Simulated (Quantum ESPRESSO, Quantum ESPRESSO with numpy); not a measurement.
# TlCl: deformation potentials from strained cells, part 2 of 2

Aim: how do the band edges of TlCl move and split under small strains? The cell was relaxed beforehand at this level; its volume lies 11.0 % under that of the starting entry.

Quantum ESPRESSO 7.5; DFT LDA, scalar-relativistic, plane waves, PseudoDojo norm-conserving pseudopotentials.

So far. Step 6 (Ground state of the strained cell: uniform, -1 %): The run ends at a pressure of 0.94 GPa. Step 8 (Ground state of the strained cell: along z, +1 %): The run ends at a pressure of -0.29 GPa.

### Step 10. Ground state of the strained cell: along z, -1 %

The opposite sign, so that central differences cancel the even orders.

The cell differs from the one that the last finished run ended in (a 4.402 → 4.358 Å, b 4.402 → 4.358 Å, α 60.2 → 59.8°, β 60.2 → 59.8°, γ 59.7 → 60.3°).

scf.in reads:

```
 &control
    calculation='scf',
    prefix='x',
    outdir='./tmp',
    pseudo_dir='./pseudo',
    tprnfor=.true.,
    tstress=.true.,
 /
 &system
    ibrav=0,
    nat=2,
    ntyp=2,
    ecutwfc=62.0,
    occupations='fixed',
    nbnd=12,
 /
 &electrons
    conv_thr=1.0d-10,
    mixing_beta=0.7,
    electron_maxstep=100,
 /
ATOMIC_SPECIES
 Tl    204.3800  Tl.upf
 Cl     35.4500  Cl.upf
CELL_PARAMETERS angstrom
     0.000000000    3.096905610    3.065936554
     3.096905610    0.000000000    3.065936554
     3.096905610    3.096905610    0.000000000
ATOMIC_POSITIONS crystal
 Tl     0.000000000   0.000000000   0.000000000
 Cl     0.500000000   0.500000000   0.500000000
K_POINTS automatic
 6 6 6 0 0 0
```

The run is started by

```console
> OMP_NUM_THREADS=1 mpirun -n 4 pw.x -nk 4 -in scf.in > scf.out
```

Log:

```text
[banner, memory and clock lines left out]
Program PWSCF v.7.5

     Message from routine setup:
     using ibrav=0 with symmetry is DISCOURAGED, use correct ibrav instead

     G-vector sticks info

     bravais-lattice index     =            0
     lattice parameter (alat)  =       8.2351  a.u.
     unit-cell volume          =     396.8676 (a.u.)^3
     number of atoms/cell      =            2
     number of atomic types    =            2
     number of electrons       =        20.00
[...]
atom    2 type  2   force =    -0.00000000    0.00000000   -0.00000000

     Total force =     0.000000     Total SCF correction =     0.000000

     Computing stress (Cartesian axis) and pressure

          total   stress  (Ry/bohr**3)                   (kbar)     P=        2.97
   0.00000647   0.00000000   0.00000000            0.95        0.00        0.00
   0.00000000   0.00000647   0.00000000            0.00        0.95        0.00
   0.00000000   0.00000000   0.00004766            0.00        0.00        7.01

     XML data file, charge density, pseudopotentials, collected wavefunctions
[key lines of the parts left out:]
!    total energy              =    -154.27926857 Ry
convergence has been achieved in   9 iterations
```

It took 6.4 s on 4 MPI ranks of Arm Neoverse V2, shared host; peak memory 0.24 GiB; 25 s of CPU time.

The run ends at a pressure of 0.30 GPa.

### Step 11. Strained cell: along z, -1 %

bands.in reads:

```
 &control
  verbosity = 'high'
    calculation='bands',
    prefix='x',
    outdir='./tmp',
    pseudo_dir='./pseudo',
 /
 &system
  nbnd = 16
    ibrav=0,
    nat=2,
    ntyp=2,
    ecutwfc=62.0,
    occupations='fixed',
 /
 &electrons
  diago_full_acc = .true.
  diago_thr_init = 1.0d-9
    conv_thr=1.0d-10,
    mixing_beta=0.7,
    electron_maxstep=100,
 /
ATOMIC_SPECIES
 Tl    204.3800  Tl.upf
 Cl     35.4500  Cl.upf
CELL_PARAMETERS angstrom
     0.000000000    3.096905610    3.065936554
     3.096905610    0.000000000    3.065936554
     3.096905610    3.096905610    0.000000000
ATOMIC_POSITIONS crystal
 Tl     0.000000000   0.000000000   0.000000000
 Cl     0.500000000   0.500000000   0.500000000
K_POINTS crystal
 8
   0.000000000  0.500000000  0.000000000 1
   0.500000000  0.000000000  0.000000000 1
   0.000000000  0.000000000  0.500000000 1
   0.500000000  0.500000000  0.500000000 1
   0.000000000  0.500000000  0.000000000 1
   0.500000000  0.000000000  0.000000000 1
   0.000000000  0.000000000  0.500000000 1
   0.500000000  0.500000000  0.500000000 1
```

The run is started by

```console
> OMP_NUM_THREADS=1 mpirun -n 4 pw.x -nk 4 -in bands.in > bands.out
```

Log:

```text
[banner, memory and clock lines left out]
Program PWSCF v.7.5

     Atomic positions and unit cell read from directory:
     ./tmp/x.save/

     Message from routine setup:
     using ibrav=0 with symmetry is DISCOURAGED, use correct ibrav instead

     G-vector sticks info

     bravais-lattice index     =            0
     lattice parameter (alat)  =       8.2351  a.u.
     unit-cell volume          =     396.8676 (a.u.)^3
     number of atoms/cell      =            2
     number of atomic types    =            2
     number of electrons       =        20.00
[...]
k =-0.3518 0.3518 0.3553 (  3278 PWs)   bands (ev):

    -9.0590  -4.8178  -4.8174  -4.7704  -4.6847  -4.6813  -0.6926   3.0139
[...]
k = 0.3518 0.3518-0.3553 (  3278 PWs)   bands (ev):

[...]
k = 0.3518 0.3518 0.3553 (  3278 PWs)   bands (ev):

[...]
[... levels at further points cut ...]
          k = 0.3518 0.3518 0.3553 (  3278 PWs)   bands (ev):

    -9.0590  -4.8178  -4.8174  -4.7704  -4.6847  -4.6813  -0.6926   3.0139
     3.0287   5.2736   6.9580   9.5338   9.5969  14.4414  16.5872  16.6521

     XML data file, pseudopotentials, collected wavefunctions
```

The job ended after 2.3 s (4 MPI ranks; peak memory 0.24 GiB).

From the highest filled level of the list; bands 1 to 10 are filled. Levels at the listed points:

| k1 | k2 | k3 | band 8 (eV) | band 9 (eV) | band 10 (eV) | band 11 (eV) | band 12 (eV) | band 13 (eV) |
| --- | --- | --- | --- | --- | --- | --- | --- | --- |
| 0 | 0.5 | 0 | -2.26 | -2.245 | 0 | 1.684 | 4.26 | 4.323 |
| 0.5 | 0 | 0 | -2.26 | -2.245 | 0 | 1.684 | 4.26 | 4.323 |
| 0 | 0 | 0.5 | -2.26 | -2.245 | 0 | 1.684 | 4.26 | 4.323 |
| 0.5 | 0.5 | 0.5 | -2.26 | -2.245 | 0 | 1.684 | 4.26 | 4.323 |
| 0 | 0.5 | 0 | -2.26 | -2.245 | 0 | 1.684 | 4.26 | 4.323 |
| 0.5 | 0 | 0 | -2.26 | -2.245 | 0 | 1.684 | 4.26 | 4.323 |
| 0 | 0 | 0.5 | -2.26 | -2.245 | 0 | 1.684 | 4.26 | 4.323 |
| 0.5 | 0.5 | 0.5 | -2.26 | -2.245 | 0 | 1.684 | 4.26 | 4.323 |

### Step 12. Ground state of the strained cell: shear along [111], +1 %

A shear along [111] gives the trigonal potential and C44.

The cell differs from the one that the last finished run ended in (a 4.358 → 4.424 Å, b 4.358 → 4.424 Å, c 4.380 → 4.424 Å, α 59.8 → 58.7°, β 59.8 → 58.7°, γ 60.3 → 58.7°).

Edit scf.in of step 10 so:

```diff
@@ -25,5 +25,5 @@
 CELL_PARAMETERS angstrom
-     0.000000000    3.096905610    3.065936554
-     3.096905610    0.000000000    3.065936554
-     3.096905610    3.096905610    0.000000000
+     0.061938112    3.127874666    3.127874666
+     3.127874666    0.061938112    3.127874666
+     3.127874666    3.127874666    0.061938112
 ATOMIC_POSITIONS crystal
```

The run is started by

```console
> OMP_NUM_THREADS=1 mpirun -n 4 pw.x -nk 4 -in scf.in > scf.out
```

Log:

```text
[banner, memory and clock lines left out]
Program PWSCF v.7.5

     Message from routine setup:
     using ibrav=0 with symmetry is DISCOURAGED, use correct ibrav instead

     G-vector sticks info

     bravais-lattice index     =            0
     lattice parameter (alat)  =       8.3600  a.u.
     unit-cell volume          =     400.7570 (a.u.)^3
     number of atoms/cell      =            2
     number of atomic types    =            2
     number of electrons       =        20.00
[...]
atom    2 type  2   force =     0.00000000    0.00000000    0.00000000

     Total force =     0.000000     Total SCF correction =     0.000000

     Computing stress (Cartesian axis) and pressure

          total   stress  (Ry/bohr**3)                   (kbar)     P=       -0.25
  -0.00000169  -0.00000406  -0.00000406           -0.25       -0.60       -0.60
  -0.00000406  -0.00000169  -0.00000406           -0.60       -0.25       -0.60
  -0.00000406  -0.00000406  -0.00000169           -0.60       -0.60       -0.25

     XML data file, charge density, pseudopotentials, collected wavefunctions
[key lines of the parts left out:]
!    total energy              =    -154.27931823 Ry
convergence has been achieved in   9 iterations
```

It took 6.4 s on 4 MPI ranks; peak memory 0.24 GiB.

The run ends at a pressure of -0.03 GPa.

### Step 13. Strained cell: shear along [111], +1 %

Edit bands.in of step 11 so:

```diff
@@ -26,5 +26,5 @@
 CELL_PARAMETERS angstrom
-     0.000000000    3.096905610    3.065936554
-     3.096905610    0.000000000    3.065936554
-     3.096905610    3.096905610    0.000000000
+     0.061938112    3.127874666    3.127874666
+     3.127874666    0.061938112    3.127874666
+     3.127874666    3.127874666    0.061938112
 ATOMIC_POSITIONS crystal
```

The run is started by

```console
> OMP_NUM_THREADS=1 mpirun -n 4 pw.x -nk 4 -in bands.in > bands.out
```

Log:

```text
[banner, memory and clock lines left out]
Program PWSCF v.7.5

     Atomic positions and unit cell read from directory:
     ./tmp/x.save/

     Message from routine setup:
     using ibrav=0 with symmetry is DISCOURAGED, use correct ibrav instead

     G-vector sticks info

     bravais-lattice index     =            0
     lattice parameter (alat)  =       8.3600  a.u.
     unit-cell volume          =     400.7570 (a.u.)^3
     number of atoms/cell      =            2
     number of atomic types    =            2
     number of electrons       =        20.00
[...]
k =-0.3643 0.3572 0.3572 (  3304 PWs)   bands (ev):

    -9.1310  -4.9389  -4.9220  -4.8865  -4.8008  -4.8000  -0.7320   2.9002
[...]
k = 0.3572 0.3572-0.3643 (  3304 PWs)   bands (ev):

[...]
k = 0.3501 0.3501 0.3501 (  3300 PWs)   bands (ev):

[...]
[... levels at further points cut ...]
          k = 0.3501 0.3501 0.3501 (  3300 PWs)   bands (ev):

    -9.1487  -4.9299  -4.9299  -4.8799  -4.8040  -4.8040  -0.8548   2.9632
     2.9632   5.1642   6.9346   9.6100   9.6100  14.3583  16.3571  16.4304

     XML data file, pseudopotentials, collected wavefunctions
```

The job ended after 2 s (4 MPI ranks; peak memory 0.24 GiB).

From the highest filled level of the list; bands 1 to 10 are filled. Levels at the listed points:

| k1 | k2 | k3 | band 8 (eV) | band 9 (eV) | band 10 (eV) | band 11 (eV) | band 12 (eV) | band 13 (eV) |
| --- | --- | --- | --- | --- | --- | --- | --- | --- |
| 0 | 0.5 | 0 | -2.264 | -2.228 | -0.0562 | 1.657 | 4.176 | 4.296 |
| 0.5 | 0 | 0 | -2.264 | -2.228 | -0.0562 | 1.657 | 4.176 | 4.296 |
| 0 | 0 | 0.5 | -2.264 | -2.228 | -0.0562 | 1.657 | 4.176 | 4.296 |
| 0.5 | 0.5 | 0.5 | -2.201 | -2.201 | 0 | 1.77 | 4.446 | 4.446 |
| 0 | 0.5 | 0 | -2.264 | -2.228 | -0.0562 | 1.657 | 4.176 | 4.296 |
| 0.5 | 0 | 0 | -2.264 | -2.228 | -0.0562 | 1.657 | 4.176 | 4.296 |
| 0 | 0 | 0.5 | -2.264 | -2.228 | -0.0562 | 1.657 | 4.176 | 4.296 |
| 0.5 | 0.5 | 0.5 | -2.201 | -2.201 | 0 | 1.77 | 4.446 | 4.446 |

### Step 14. Ground state of the strained cell: shear along [111], -1 %

The same strain reversed: the difference of the two runs gives the linear term.

The cell differs from the one that the last finished run ended in (a 4.424 → 4.336 Å, b 4.424 → 4.336 Å, c 4.424 → 4.336 Å, α 58.7 → 61.3°, β 58.7 → 61.3°, γ 58.7 → 61.3°).

Edit scf.in of step 12 so:

```diff
@@ -25,5 +25,5 @@
 CELL_PARAMETERS angstrom
-     0.061938112    3.127874666    3.127874666
-     3.127874666    0.061938112    3.127874666
-     3.127874666    3.127874666    0.061938112
+    -0.061938112    3.065936554    3.065936554
+     3.065936554   -0.061938112    3.065936554
+     3.065936554    3.065936554   -0.061938112
 ATOMIC_POSITIONS crystal
```

The run is started by

```console
> OMP_NUM_THREADS=1 mpirun -n 4 pw.x -nk 4 -in scf.in > scf.out
```

Log:

```text
[banner, memory and clock lines left out]
Program PWSCF v.7.5

     Message from routine setup:
     using ibrav=0 with symmetry is DISCOURAGED, use correct ibrav instead

     G-vector sticks info

     bravais-lattice index     =            0
     lattice parameter (alat)  =       8.1945  a.u.
     unit-cell volume          =     400.7553 (a.u.)^3
     number of atoms/cell      =            2
     number of atomic types    =            2
     number of electrons       =        20.00
[...]
atom    2 type  2   force =    -0.00000000    0.00000000   -0.00000000

     Total force =     0.000000     Total SCF correction =     0.000000

     Computing stress (Cartesian axis) and pressure

          total   stress  (Ry/bohr**3)                   (kbar)     P=       -0.25
  -0.00000168   0.00000350   0.00000350           -0.25        0.51        0.51
   0.00000350  -0.00000168   0.00000350            0.51       -0.25        0.51
   0.00000350   0.00000350  -0.00000168            0.51        0.51       -0.25

     XML data file, charge density, pseudopotentials, collected wavefunctions
[key lines of the parts left out:]
!    total energy              =    -154.27932189 Ry
convergence has been achieved in   9 iterations
```

Run time: 6.4 s. Hardware: 4 MPI ranks; peak memory 0.24 GiB.

The run ends at a pressure of -0.03 GPa.

### Step 15. Strained cell: shear along [111], -1 %

Edit bands.in of step 13 so:

```diff
@@ -26,5 +26,5 @@
 CELL_PARAMETERS angstrom
-     0.061938112    3.127874666    3.127874666
-     3.127874666    0.061938112    3.127874666
-     3.127874666    3.127874666    0.061938112
+    -0.061938112    3.065936554    3.065936554
+     3.065936554   -0.061938112    3.065936554
+     3.065936554    3.065936554   -0.061938112
 ATOMIC_POSITIONS crystal
```

The run is started by

```console
> OMP_NUM_THREADS=1 mpirun -n 4 pw.x -nk 4 -in bands.in > bands.out
```

Log:

```text
[banner, memory and clock lines left out]
Program PWSCF v.7.5

     Atomic positions and unit cell read from directory:
     ./tmp/x.save/

     Message from routine setup:
     using ibrav=0 with symmetry is DISCOURAGED, use correct ibrav instead

     G-vector sticks info

     bravais-lattice index     =            0
     lattice parameter (alat)  =       8.1945  a.u.
     unit-cell volume          =     400.7553 (a.u.)^3
     number of atoms/cell      =            2
     number of atomic types    =            2
     number of electrons       =        20.00
[...]
k =-0.3431 0.3501 0.3501 (  3284 PWs)   bands (ev):

    -9.1398  -4.9379  -4.9223  -4.8827  -4.8025  -4.8021  -0.7935   2.9241
[...]
k = 0.3501 0.3501-0.3431 (  3284 PWs)   bands (ev):

[...]
k = 0.3572 0.3572 0.3572 (  3310 PWs)   bands (ev):

[...]
[... levels at further points cut ...]
          k = 0.3572 0.3572 0.3572 (  3310 PWs)   bands (ev):

    -9.1221  -4.9308  -4.9308  -4.8905  -4.7980  -4.7980  -0.6697   2.8956
     2.8956   5.0782   6.7773   9.2890   9.2890  14.2417  16.6142  16.6165

     XML data file, pseudopotentials, collected wavefunctions
```

It took 1.8 s on 4 MPI ranks; peak memory 0.24 GiB; 7 s of CPU time.

From the highest filled level of the list; bands 1 to 10 are filled. Levels at the listed points:

| k1 | k2 | k3 | band 8 (eV) | band 9 (eV) | band 10 (eV) | band 11 (eV) | band 12 (eV) | band 13 (eV) |
| --- | --- | --- | --- | --- | --- | --- | --- | --- |
| 0 | 0.5 | 0 | -2.213 | -2.179 | 0 | 1.738 | 4.305 | 4.437 |
| 0.5 | 0 | 0 | -2.213 | -2.179 | 0 | 1.738 | 4.305 | 4.437 |
| 0 | 0 | 0.5 | -2.213 | -2.179 | 0 | 1.738 | 4.305 | 4.437 |
| 0.5 | 0.5 | 0.5 | -2.241 | -2.241 | -0.0585 | 1.641 | 4.152 | 4.152 |
| 0 | 0.5 | 0 | -2.213 | -2.179 | 0 | 1.738 | 4.305 | 4.437 |
| 0.5 | 0 | 0 | -2.213 | -2.179 | 0 | 1.738 | 4.305 | 4.437 |
| 0 | 0 | 0.5 | -2.213 | -2.179 | 0 | 1.738 | 4.305 | 4.437 |
| 0.5 | 0.5 | 0.5 | -2.241 | -2.241 | -0.0585 | 1.641 | 4.152 | 4.152 |

### Step 16. Deformation potentials

Levels of different cells share no zero. Differences between bands need none; single edges are taken against the potential at the nuclei.

This step: DFT LDA, scalar-relativistic, plane waves, PseudoDojo norm-conserving pseudopotentials (Quantum ESPRESSO with numpy post-processing).

This step gave:

| Quantity | Value |
| --- | --- |
| bulk modulus | 29.6 GPa |
| conduction volume potential | -0.037 eV, from the electrostatic potential at the nuclei |
| valence volume potential | -4.366 eV, from the electrostatic potential at the nuclei |
| C11 | 66.8 GPa |
| C12 | 10.8 GPa |
| C44 | 2.8 GPa |
| Ξu of the L valleys | 3.938 eV, Herring-Vogt Xi_u of that conduction valley |
| effective acoustic potentials | 2.98 eV, electrons, as the scattering model takes them: the volume part, with a shear part where a uniaxial potential or b and d were obtained; below cubic symmetry the r.m.s. over the strain directions that were run, each counted once |
| volume deformation potential of the gap | 4.329 eV, dE_gap/dlnV |
| pressure coefficient of the gap | -146.4 meV/GPa |

Central differences at +-0.01; hydro per unit volume strain; trig: xy = yz = xz; mean over a degenerate set; potential at the nuclei: smooth potential under a Gaussian of 0.2 Å, mean over atoms; neither reference gives absolute potentials. Deformation, by row:

| strain | band | point | kx (Å⁻¹) | ky (Å⁻¹) | kz (Å⁻¹) | dE/d(strain), from the electrostatic potential at the nuclei (eV) | the same from the deepest semicore band (eV) | lowest branch less the mean (eV) | highest branch less the mean (eV) |
| --- | --- | --- | --- | --- | --- | --- | --- | --- | --- |
| hydro | conduction | L | 0.507 | -0.507 | 0.507 | -0.037 | - | - | - |
| hydro | valence | L | 0.507 | -0.507 | 0.507 | -4.366 | - | - | - |
| zz | conduction | L | 0.507 | -0.507 | 0.507 | -0.034 | - | - | - |
| zz | valence | L | 0.507 | -0.507 | 0.507 | -4.369 | - | - | - |
| trig | conduction | L | 0.507 | -0.507 | 0.507 | -2.636 | - | - | - |
| trig | conduction | L | -0.507 | -0.507 | -0.507 | 7.865 | - | - | - |
| trig | valence | L | 0.507 | -0.507 | 0.507 | -1.436 | - | - | - |
| trig | valence | L | -0.507 | -0.507 | -0.507 | 4.303 | - | - | - |

One per cent more volume, by uniform scaling, moves the gap of 1.73 eV by +43 meV.

### Step 17. Summary of results

- bulk modulus: 29.6 GPa
- conduction volume potential: -0.037 eV, from the electrostatic potential at the nuclei
- valence volume potential: -4.366 eV, from the electrostatic potential at the nuclei
- C11: 66.8 GPa
- C12: 10.8 GPa
- C44: 2.8 GPa
- Ξu of the L valleys: 3.938 eV, Herring-Vogt Xi_u of that conduction valley
- effective acoustic potentials: 2.98 eV, electrons, as the scattering model takes them: the volume part, with a shear part where a uniaxial potential or b and d were obtained; below cubic symmetry the r.m.s. over the strain directions that were run, each counted once
- volume deformation potential of the gap: 4.329 eV, dE_gap/dlnV
- pressure coefficient of the gap: -146.4 meV/GPa

What this shows: The gap changes by 4.33 eV per unit of uniform volume strain, and by -146 meV per GPa of hydrostatic pressure. Uniform shrinking of the cell narrows the gap. A shear along [111] splits the equivalent conduction valleys, which repopulates them and changes the conductivity mass. Differences between bands need no reference. Shifts of a single edge depend on the reference, and the one used here is not absolute. Spin–orbit coupling is left out, which can shift and split bands of the heavier elements.

[Launcher and loader lines and one remark on files are left out of these logs.]

[Logs are printed without paths, hosts, clocks, repeated set-up lines and the standing remarks that a program may print on its own settings, such as how far it seeks lower states.]

[Hosts, paths, dates, database ids (printed as entryN), source tags and the programs' standing remarks are cut or masked in the printed files.]
